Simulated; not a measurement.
## Lattice dynamics of CsBr (Pm-3m)

Aim: the vibrations of CsBr (Pm-3m), their spectra, and whether the structure is stable.

Program: an electronic-structure code. Level of theory: DFT PBE, scalar-relativistic, plane waves, PAW. Results are calculated unless marked as measured.

The database entry behind the starting cell differs from later determinations by our own check (0.1 to 0.3 % short, probably kX units), so it need not match the best structure at ambient conditions.

## (1) The starting structure

It takes space group Pm-3m (No. 221, cubic). Conventional cell: a = 4.286 Å, b = 4.286 Å, c = 4.286 Å, α = 90.00°, β = 90.00°, γ = 90.00°. Nearest to Cs lie 8 Br at 3.71 Å. Br has 8 Cs at 3.71 Å nearest. Farther neighbours and most contacts between anions are not listed.

## (2) Relaxation

The cell and atoms are relaxed, since residual forces and stress would shift the frequencies.

Input file input.yaml:

```yaml
crystal:
  lattice:
    - [4.286, 0.0, 0.0]
    - [0.0, 4.286, 0.0]
    - [0.0, 0.0, 4.286]
  atoms:
    - { symbol: Cs, position: [0.0, 0.0, 0.0] }
    - { symbol: Br, position: [0.5, 0.5, 0.5] }
kpoints:
  mp_grid: { grid: [6, 6, 6] }
hamiltonian:
  xc: pbe
scf:
  occupations: { method: gaussian, width: 0.02 }
output:
  forces: true
  stress: true
  eigenvalues: true
relax:
  adjacent_minimum: "off"
  f_tol: 0.005
  max_steps: 80
  cell: { stress_tol: 0.05 }
```

Command:

```
$ dft run input.yaml --threads 4 --pin off --max-ram 7168MiB --backend cpu --events-out ev --progress --plain --runs-dir out
```

Numbers of over 12 decimals in the logs are rounded to 6 here.

The program printed:

```text
Engine: dft, aarch64-unknown-linux-gnu
Pseudopotentials: kind: paw
Pseudopotential: Cs, paw, valence charge 9, recommended cutoff 420 eV (normal), Cs.paw
Pseudopotential: Br, paw, valence charge 7, recommended cutoff 420 eV (normal), Br.paw
Functional definition: PBE
  parameter kappa = 0.804
  parameter beta = 0.066725
  exchange = pbe_x(kappa = kappa, mu = beta*pi^2/3)
  correlation = pbe_c(beta = beta)
Crystal: 2 atoms, lattice volume = 78.733 Å³
Basis set: ecut = 420 eV, 1551 PW (Γ), exchange–correlation on 60×60×60 points (8 copies of the dense FFT grid, shifted against one another)
Bands: 12, of which v1, the nominal top of the filled ones, is band 8 counted from 1 (7 counted from 0)
Symmetry: 48 space group operations
Space group: Pm-3m (ITA 221), of the structure as read, at distance tolerance 4.3e-5 Å
k-points: 20 of 216
Non-local potential: Cs, projectors of the file, l = 0: 3, l = 1: 2, l = 2: 2, l = 3: 2
Non-local potential: Br, projectors of the file, l = 0: 2, l = 1: 2, l = 2: 2
PAW form: soft (Blöchl's): semilocal exchange-correlation on the pseudo side does not see the compensation charge
PAW one-centre angular grid: Cs, 194 points (default); XC on 64 Gauss nodes
PAW one-centre angular grid: Br, 110 points (default); XC on 64 Gauss nodes
Initial density: superposition of atomic densities (neutral atoms: chi_scale 0, normalization atom), corrected by the library's trained network
Initial wavefunctions: pseudopotential atomic-orbital guess
Functional: x = pbe(κ = 0.804, μ = 0.219515), c = pbe(β = 0.066725)
SCF iter   1: F=—  HF=-8457.464392 eV  |F-HF|=—  |Δ(HF+E_count)|=         —  Δρ=3.37e-4  dr2=1.00e-4  ethr=1.77e-3  ⟨swp⟩=8.1  Hψ=1735  notcnv=0
preconditioner: auto → Resta (q_TF=auto, 2.092 Å⁻¹)  ε∞=2.8  [insulator: Δε(μ)=4.534 eV  Ē_g=11.750 eV  σ=0.020 eV  W_gap=1.00  n_scr=18 (ndim 8)  ℏωp=15.7 eV  f_vac=0.000  D(μ)=0.00/eV (n_scr^D=0)  ε∞_Penn≈2.8]
SCF iter   2: F=—  HF=-8457.464764 eV  |F-HF|=—  |Δ(HF+E_count)|=   3.72e-4  Δρ=2.01e-4  dr2=3.84e-5  ethr=6.27e-7  ⟨swp⟩=3.2  Hψ=722  notcnv=0
SCF iter   3: F=—  HF=-8457.464882 eV  |F-HF|=—  |Δ(HF+E_count)|=   1.19e-4  Δρ=6.37e-5  dr2=3.34e-6  ethr=2.40e-7  ⟨swp⟩=2.0  Hψ=444  notcnv=0
SCF iter   4: F=—  HF=-8457.464882 eV  |F-HF|=—  |Δ(HF+E_count)|=   4.63e-7  Δρ=2.68e-5  dr2=4.88e-7  ethr=2.09e-8  ⟨swp⟩=2.1  Hψ=312  notcnv=0
iter 5 did not close the SCF: its close was put off for the readings that it lacked (scf_convergence_deferred on its scf_iter line)
SCF iter   5: F=-8457.464882 eV  HF=-8457.464882 eV  |F-HF|=4.45e-9  |Δ(HF+E_count)|=   6.81e-7  Δρ=3.64e-6  dr2=1.17e-8  ethr=3.05e-9  ⟨swp⟩=2.1  Hψ=385  notcnv=0
SCF iter   6: F=-8457.464882 eV  HF=-8457.464882 eV  |F-HF|=5.28e-11  |Δ(HF+E_count)|=   1.04e-8  Δρ=5.56e-7  dr2=2.46e-10  ethr=7.29e-11  ⟨swp⟩=2.9  Hψ=906  notcnv=0
SCF 1 converged in 6 iterations: F = -8457.464882 eV  dr2 = 2.46e-10
  greatest PAW one-centre occupation: 0.926 electrons in one spin orbital (limit 2), on the Cs atom at site 0 (counted from 0), in its partial waves of l = 0
relax step   1: F+E_penalty+E_count = -8457.46488248 eV  Δ(F+E_penalty+E_count) = +0.000e0 eV  max|allowed force component| = 2.787e-29 eV/Å  Δτ_max = 0.0000 Å  P = +1.053 GPa  Ω = 78.733 Å³  (6 SCF iters, dr2 threshold 1.00e-7 eV, accepted)
Crystal: 2 atoms, lattice volume = 80.952 Å³
Basis set: ecut = 420 eV, 1575 PW (Γ), exchange–correlation on 60×60×60 points (8 copies of the dense FFT grid, shifted against one another)
Initial density: handed on by an earlier stage of this run
Initial wavefunctions: those handed on with the density
iter 1 solved again at ethr=3.84e-6 eV; its pass at ethr=3.10e-3 eV (dr2=6.14e-4 eV) is discarded
SCF iter   1: F=—  HF=-8457.476412 eV  |F-HF|=—  |Δ(HF+E_count)|=         —  Δρ=4.81e-4  dr2=5.44e-4  ethr=3.84e-6  ⟨swp⟩=3.0  Hψ=2015  notcnv=0
preconditioner: auto → Resta (q_TF=auto, 2.082 Å⁻¹)  ε∞=2.7  [insulator: Δε(μ)=4.449 eV  Ē_g=11.700 eV  σ=0.020 eV  W_gap=1.00  n_scr=18 (ndim 8)  ℏωp=15.4 eV  f_vac=0.000  D(μ)=0.00/eV (n_scr^D=0)  ε∞_Penn≈2.7]
SCF iter   2: F=—  HF=-8457.476244 eV  |F-HF|=—  |Δ(HF+E_count)|=   1.69e-4  Δρ=2.24e-4  dr2=9.95e-5  ethr=3.40e-6  ⟨swp⟩=2.1  Hψ=293  notcnv=0
SCF iter   3: F=—  HF=-8457.476203 eV  |F-HF|=—  |Δ(HF+E_count)|=   4.11e-5  Δρ=8.36e-5  dr2=7.79e-6  ethr=6.22e-7  ⟨swp⟩=2.4  Hψ=332  notcnv=0
SCF iter   4: F=-8457.476203 eV  HF=-8457.476203 eV  |F-HF|=1.28e-7  |Δ(HF+E_count)|=   8.78e-8  Δρ=1.11e-5  dr2=1.01e-7  ethr=1.25e-9  ⟨swp⟩=5.2  Hψ=1528  notcnv=0
SCF 2 converged in 4 iterations: F = -8457.476203 eV  dr2 = 1.01e-7
  greatest PAW one-centre occupation: 0.925 electrons in one spin orbital (limit 2), on the Cs atom at site 0 (counted from 0), in its partial waves of l = 0
relax step   2: F+E_penalty+E_count = -8457.47620284 eV  Δ(F+E_penalty+E_count) = -1.132e-2 eV  max|allowed force component| = 2.712e-31 eV/Å  Δτ_max = 0.0000 Å  P = +0.602 GPa  Ω = 80.952 Å³  energy of the carried Pulay correction = -5.800e-5 eV  (4 SCF iters, dr2 threshold 2.00e-7 eV, accepted)
Crystal: 2 atoms, lattice volume = 84.119 Å³
Basis set: ecut = 420 eV, 1647 PW (Γ), exchange–correlation on 60×60×60 points (8 copies of the dense FFT grid, shifted against one another)
iter 1 solved again at ethr=6.37e-6 eV; its pass at ethr=3.10e-3 eV (dr2=1.02e-3 eV) is discarded
SCF iter   1: F=—  HF=-8457.483009 eV  |F-HF|=—  |Δ(HF+E_count)|=         —  Δρ=6.85e-4  dr2=1.17e-3  ethr=6.37e-6  ⟨swp⟩=2.1  Hψ=2007  notcnv=0
preconditioner: auto → Resta (q_TF=auto, 2.069 Å⁻¹)  ε∞=2.7  [insulator: Δε(μ)=4.316 eV  Ē_g=11.626 eV  σ=0.020 eV  W_gap=1.00  n_scr=18 (ndim 8)  ℏωp=15.1 eV  f_vac=0.000  D(μ)=0.00/eV (n_scr^D=0)  ε∞_Penn≈2.7]
SCF iter   2: F=—  HF=-8457.482644 eV  |F-HF|=—  |Δ(HF+E_count)|=   3.65e-4  Δρ=3.08e-4  dr2=2.10e-4  ethr=6.37e-6  ⟨swp⟩=2.0  Hψ=286  notcnv=0
SCF iter   3: F=—  HF=-8457.482583 eV  |F-HF|=—  |Δ(HF+E_count)|=   6.03e-5  Δρ=1.27e-4  dr2=1.72e-5  ethr=1.31e-6  ⟨swp⟩=2.6  Hψ=343  notcnv=0
SCF iter   4: F=—  HF=-8457.482585 eV  |F-HF|=—  |Δ(HF+E_count)|=   1.52e-6  Δρ=1.79e-5  dr2=2.23e-7  ethr=1.07e-7  ⟨swp⟩=2.2  Hψ=377  notcnv=0
SCF iter   5: F=-8457.482585 eV  HF=-8457.482585 eV  |F-HF|=3.17e-8  |Δ(HF+E_count)|=   2.28e-7  Δρ=5.55e-6  dr2=3.17e-8  ethr=1.25e-9  ⟨swp⟩=7.2  Hψ=1322  notcnv=0
SCF 3 converged in 5 iterations: F = -8457.482585 eV  dr2 = 3.17e-8
relax step   3: F+E_penalty+E_count = -8457.48258514 eV  Δ(F+E_penalty+E_count) = -6.382e-3 eV  max|allowed force component| = 2.301e-30 eV/Å  Δτ_max = 0.0000 Å  P = +0.072 GPa  Ω = 84.119 Å³  energy of the carried Pulay correction = -1.381e-4 eV  (5 SCF iters, dr2 threshold 2.00e-7 eV, accepted)
[...]
relax step   4: F+E_penalty+E_count = -8457.48268160 eV  Δ(F+E_penalty+E_count) = -9.646e-5 eV  max|allowed force component| = 1.364e-30 eV/Å  Δτ_max = 0.0000 Å  P = +0.006 GPa  Ω = 84.565 Å³  energy of the carried Pulay correction = -1.491e-4 eV  (4 SCF iters, dr2 threshold 1.28e-8 eV, accepted)
Initial wavefunctions: pseudopotential atomic-orbital guess (no wavefunctions were taken with the density)
iter 1 solved again at ethr=2.06e-6 eV; its pass at ethr=3.10e-3 eV (dr2=3.30e-4 eV) is discarded
SCF iter   1: F=—  HF=-8457.482792 eV  |F-HF|=—  |Δ(HF+E_count)|=         —  Δρ=2.22e-5  dr2=6.23e-8  ethr=2.06e-6  ⟨swp⟩=3.4  Hψ=2446  notcnv=0
eigensolver tolerance schedule: the retry pair's looser diagonalisation over-reported the residual by 5291.19 of it (diagonalisation noise at an unbounded share of the residual, at the tolerance the schedule requests for it); recorded, not acted on — ethr = c·dr2/N_el stays at c = 1.0e-1
preconditioner: auto → Resta (q_TF=auto, 2.067 Å⁻¹)  ε∞=2.7  [insulator: Δε(μ)=4.255 eV  Ē_g=11.599 eV  σ=0.020 eV  W_gap=1.00  n_scr=18 (ndim 8)  ℏωp=15.1 eV  f_vac=0.000  D(μ)=0.00/eV (n_scr^D=0)  ε∞_Penn≈2.7]
SCF iter   2: F=—  HF=-8457.482794 eV  |F-HF|=—  |Δ(HF+E_count)|=   1.66e-6  Δρ=1.22e-5  dr2=1.79e-8  ethr=3.89e-10  ⟨swp⟩=3.6  Hψ=538  notcnv=0
SCF iter   3: F=—  HF=-8457.482794 eV  |F-HF|=—  |Δ(HF+E_count)|=   1.79e-7  Δρ=7.01e-7  dr2=3.42e-10  ethr=1.12e-10  ⟨swp⟩=2.0  Hψ=380  notcnv=0
SCF iter   4: F=—  HF=-8457.482794 eV  |F-HF|=—  |Δ(HF+E_count)|=   1.01e-9  Δρ=2.87e-7  dr2=3.75e-11  ethr=2.14e-12  ⟨swp⟩=2.2  Hψ=374  notcnv=0
SCF iter   5: F=-8457.482794 eV  HF=-8457.482794 eV  |F-HF|=5.46e-12  |Δ(HF+E_count)|=  3.18e-10  Δρ=4.78e-8  dr2=2.37e-12  ethr=1.00e-12  ⟨swp⟩=6.2  Hψ=1152  notcnv=0
SCF 5 converged in 5 iterations: F = -8457.482794 eV  dr2 = 2.37e-12
relax step   5: F+E_penalty+E_count = -8457.48279371 eV  Δ(F+E_penalty+E_count) = -1.121e-4 eV  max|allowed force component| = 1.857e-30 eV/Å  Δτ_max = 0.0000 Å  P = +0.004 GPa  Ω = 84.565 Å³  stress off target by 4.42e-3 GPa  SCF on the basis re-selected at this cell (its energy is not comparable with the rows above)  (5 SCF iters)
basis re-selected at this cell: Δ(F+E_penalty+E_count) = -1.121e-4 eV, ΔP = -0.002 GPa vs the last step (what re-selecting the basis moved, of the pressure what is left beyond the Pulay correction that the steps carried, after the strain that the cell walked since its last selection, with what the two solves' SCF thresholds leave and, on support functions, any second-order correction that the steps lacked; it is no m [...]
SCF converged after 5 iterations
Free energy (F): -8457.482794 eV
Harris-Foulkes:  -8457.482794 eV  (|F-HF|=5.46e-12)
Internal energy: -8457.482794 eV  (E = F + TS)
E sigma→0 (E₀):  -8457.482794 eV
Fermi energy:    4.661044 eV
--- Per-component energies (eV) ---
  E_band       = -66.495726
  E_kinetic    = 276.188309
  E_local      = -440.802424  (includes V_loc(G=0)·N_el)
  E_nonlocal   = 100.227080
  E_hartree    = 130.647368
  E_xc         = -439.693846
  E_vxc        = -231.138965  (∫ρ·V_xc dr)
  E_paw        = -7313.280376  (= ΣΔE_a)
  E_vpaw       = -32.264471  (= ΣTr[D̂ρ^β])
  E_aug_tail   = -0.000002  (compensation charges beyond the density's cutoff)
  E_ewald      = -770.768903
  E_smearing   = -0.000000  (= −TS)
  E_closure    = 0.000000  (closes the sum)
  Σ components = -8457.482794   (vs F -8457.482794, Δ=0.00e0)
--- Forces (eV/Å), atoms counted from 1 ---
  atom   1  Cs     0.00000000    -0.00000000     0.00000000
  atom   2  Br    -0.00000000    -0.00000000    -0.00000000
  max |Σ_I F_I| component: 3.65e-30 eV/Å
--- Stress (GPa, compression-positive) ---
        0.004417      -0.000000       0.000000
       -0.000000       0.004417      -0.000000
        0.000000      -0.000000       0.004417
  P = ⅓ Tr σ = 0.0044 GPa (0.044 kbar)
--- Band table (eV; the first three rows and the last of 20) ---
  k-point 0: bands = [... 4 lower, -3.9678, 2.5130, 2.5130, 2.5130, 6.7884, 7.5105, 7.5105, 11.4336]
  k-point 1: bands = [... 4 lower, -3.9479, 2.1537, 2.4757, 2.4757, 7.3913, 7.6739, 8.0482, 11.2744]
  k-point 2: bands = [... 4 lower, -3.9075, 1.5853, 2.3986, 2.3986, 8.1048, 8.6602, 9.2555, 11.1310]
  k-point 19: bands = [... 4 lower, -4.3060, 1.5102, 1.5102, 1.5102, 10.5314, 10.5314, 10.5314, 11.3417]
--- Relaxed structure (4 steps of the walk, 4 accepted, 1 SCFs on fresh bases) ---
  F+E_penalty+E_count = -8457.48279371 eV   max|allowed force component| = 1.857e-30 eV/Å   (the final SCF, on the basis selected at the relaxed cell)
  cell:  # Å, volume = 84.5646 Å³
    - [4.389310, 0, 0]
    - [0, 4.389310, 0]
    - [0, 0.0, 4.389310]
  atoms:
    - { symbol: Cs, position: [0, 0, 0] }
    - { symbol: Br, position: [0.5, 0.5, 0.5] }
```

The job ended after 2.2 s (4 threads of Arm Neoverse V1, shared host; peak memory 0.35 GiB; 7.5 s of CPU time).

Relaxation path:

| step | energy less that of the first step (eV) | largest force component (eV/Å) | pressure (GPa) | volume (Å³) |
| --- | --- | --- | --- | --- |
| 1 | 0.0000 | 0.0000 | 1.05 | 78.73 |
| 2 | -0.0113 | 0.0000 | 0.60 | 80.95 |
| 3 | -0.0177 | 0.0000 | 0.07 | 84.12 |
| 4 | -0.0178 | 0.0000 | 0.01 | 84.56 |
| 5* | -0.0179 | 0.0000 | 0.00 | 84.56 |

Relaxation steps marked * repeat the geometry before them on a plane-wave basis chosen anew for their cell, so energy and pressure can jump there.

The run keeps the 48 symmetry operations that it works with, so distortions that break them were not tested.

| conventional cell, symmetrised | before | after | change |
| --- | --- | --- | --- |
| a (Å) | 4.286 | 4.389 | +2.4 % |
| b (Å) | 4.286 | 4.389 | +2.4 % |
| c (Å) | 4.286 | 4.389 | +2.4 % |
| volume (Å³/atom) | 39.37 | 42.28 | +7.4 % |

Final coordinates:

```cif
data_structure
_symmetry_space_group_name_H-M 'P 1'
_symmetry_Int_Tables_number 1
_cell_length_a 4.3893
_cell_length_b 4.3893
_cell_length_c 4.3893
_cell_angle_alpha 90.000
_cell_angle_beta 90.000
_cell_angle_gamma 90.000
_cell_volume 84.56
loop_
_atom_site_label
_atom_site_type_symbol
_atom_site_fract_x
_atom_site_fract_y
_atom_site_fract_z
_atom_site_occupancy
Cs1 Cs 0.00000 0.00000 0.00000 1
Br2 Br 0.50000 0.50000 0.50000 1
```

This step gave:

| Property | Result |
| --- | --- |
| pressure | 0.004417 GPa |
| gap on the k-mesh | 4.255 eV |
| volume per atom | 42.28 Å³ |
| direct gap on mesh | 4.275 eV |

In this step the volume went from 39.37 to 42.28 Å³/atom.

## (3) Relaxing to small forces for the phonons

Phonons need a cell at rest on their own settings, so the relaxation is repeated with tight tolerances on forces and stress on the k mesh and occupations of the first response run.

input.yaml, the sections that differ from step 2:

```yaml
crystal:
  lattice:
    - [4.3893097455, 0.0, 0.0]
    - [0.0, 4.3893097455, 0.0]
    - [0.0, 0.0, 4.3893097455]
  atoms:
    - { symbol: Cs, position: [0.0, 0.0, 0.0] }
    - { symbol: Br, position: [0.5, 0.5, 0.5] }
scf:
  occupations: { method: fixed }
relax:
  adjacent_minimum: "off"
  f_tol: 0.001
  max_steps: 60
  cell: { stress_tol: 0.01 }
# kpoints, hamiltonian, output: as in step 2
```

The program printed:

```text
[...]
Crystal: 2 atoms, lattice volume = 84.565 Å³
Basis set: ecut = 420 eV, 1647 PW (Γ), exchange–correlation on 60×60×60 points (8 copies of the dense FFT grid, shifted against one another)
Bands: 12, of which v1, the nominal top of the filled ones, is band 8 counted from 1 (7 counted from 0)
Symmetry: 48 space group operations
[...]
k-points: 20 of 216
[...]
k-point 19: bands = [... 4 lower, -4.3060, 1.5102, 1.5102, 1.5102, 10.5314, 10.5314, 10.5314, 11.3417]
--- Relaxed structure (1 steps of the walk, 1 accepted, 1 SCFs on fresh bases) ---
[...]
cell:  # Å, volume = 84.5646 Å³
    - [4.3893097455, 0.0, 0.0]
    - [0.0, 4.3893097455, 0.0]
    - [0.0, 0.0, 4.3893097455]
  atoms:
    - { symbol: Cs, position: [0.0, 0.0, 0.0] }
    - { symbol: Br, position: [0.500000, 0.500000, 0.500000] }
[key lines of the parts left out:]
SCF converged after 5 iterations
Free energy (F): -8457.482794 eV
Fermi energy:    2.533565 eV
P = ⅓ Tr σ = 0.0044 GPa (0.044 kbar)
```

Elapsed: 1.1 s, on 4 threads; peak memory 0.34 GiB; 3.5 s of CPU time.

Little changed from the start: no atom moved by 0.005 Å and no cell edge by 0.1 %.

Numbers from this step:

| Quantity | Value |
| --- | --- |
| pressure | 0.004418 GPa |

The forces vanish by symmetry and the pressure is 0.004 GPa, within the tolerances set. The cell now holds 42.28 Å³/atom.

(Part 1 of 3 ends here.)

[Logs are printed without paths, hosts, clocks, repeated set-up lines and the standing remarks that a program may print on its own settings, such as how far it seeks lower states.]

[Hosts, paths, dates, database ids (printed as entryN), source tags and the programs' standing remarks are cut or masked in the printed files.]
